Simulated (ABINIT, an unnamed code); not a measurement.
# Calculated records

Tb (P6_3/mmc): from the cell to the phonon bands. The structure is hexagonal, space group P6_3/mmc (No. 194). The conventional cell has a = 3.619 Å, b = 3.619 Å, c = 5.682 Å, α = 90.00°, β = 90.00°, γ = 120.00°. Nearest to Tb lie 12 Tb at 3.53 to 3.62 Å. The calculation used DFT PBE, scalar-relativistic, plane waves, PseudoDojo norm-conserving, 4f in core pseudopotentials in ABINIT 10.8.3, with cutoff 21 Ha, 9×9×6 k-mesh, nonlocal form Legendre, Gaussian occupations, smearing width 0.01 Ha, tolvrs 1.00e-10, 3×3×2 q-mesh in one of its runs. The space group after relaxation is P6_3/mmc. The volume per atom is 32.2 Å³, the highest optical zone-centre mode (no LO-TO term) is 103.9 cm⁻¹ and the lowest optical zone-centre mode is 61.3 cm⁻¹. The q mesh is 3×3×2 and the lowest mode on the q mesh (acoustic ones at the zone centre apart) is 45.3 cm⁻¹. The zero-point energy per atom is 14.0 meV. The heat capacity at 300 K is 24.7 J/(mol atoms K). The vibrational entropy at 300 K is 51.5 J/(mol atoms K) and the imaginary modes on the q mesh are none. Tb (P6_3/mmc) is dynamically stable on the 3×3×2 mesh; its spectrum reaches 108 cm⁻¹. At the PBE level the optical modes of Tb (P6_3/mmc) at the zone centre run from 61 to 104 cm⁻¹. The files freeze the 4f shell of Tb into the core, so its moment is left out. The program's warnings: ASR/=0 not allowed with q/=0 => ASR reset to 0 locally 
. The base run prints -0.62 GPa, mostly the error of a finite basis; the relaxation, with a smoothed and higher cutoff, had brought the cell to rest. These are harmonic frequencies at zero temperature: anharmonic shifts and linewidths and thermal expansion are left out. Spin-orbit coupling is left out, which can matter for the heavy elements here. In a metal the frequencies hang on the k mesh and the smearing, most of all near Kohn anomalies. The 4f electrons are frozen in the core as for a trivalent ion, so their moments and any magnetic order are left out. Electron-phonon sums were run after this but are left out, since no second program bore their λ out within 30 %; a λ that a log prints is not taken as a result.

Measured cost of this study's runs, whether or not they are used above (ABINIT, PBE, Tb, 2 atoms), on shared hosts:

| run | k-mesh | cutoff | q-mesh | hardware | wall time |
| --- | --- | --- | --- | --- | --- |
| single point | 6×6×4 | 21 Ha | – | 4 MPI ranks of Intel Xeon Platinum 8259CL at 2.50GHz (Skylake/Cascade Lake) | 13 s |
| relax cell and atoms | 9×9×6 | 27 Ha | – | 4 MPI ranks of Intel Xeon Platinum 8259CL at 2.50GHz (Skylake/Cascade Lake) | 4.4 min |
| single point | 9×9×6 | 21 Ha | – | 4 MPI ranks of Intel Xeon Platinum 8259CL at 2.50GHz (Skylake/Cascade Lake) | 27 s |
| zone-centre linear response | 9×9×6 | 21 Ha | – | 4 MPI ranks of Intel Xeon Platinum 8259CL at 2.50GHz (Skylake/Cascade Lake) | 2.1 min |
| phonons by linear response | 9×9×6 | 21 Ha | 3×3×2 | 4 MPI ranks of Intel Xeon Platinum 8259CL at 2.50GHz (Skylake/Cascade Lake) | 45 min |
| phonon dispersion | 9×9×6 | 21 Ha | 3×3×2 | 1 thread of Intel Xeon Platinum 8259CL at 2.50GHz (Skylake/Cascade Lake) | 0.77 s |
| phonon density of states | 9×9×6 | 21 Ha | 3×3×2 | 1 thread of Intel Xeon Platinum 8259CL at 2.50GHz (Skylake/Cascade Lake) | 0.8 s |

Each time is that of one step. Some steps read the files of earlier runs, which need not all be listed here.

[Hosts, paths, dates, database ids (printed as entryN), source tags and the programs' standing remarks are cut or masked in the printed files.]
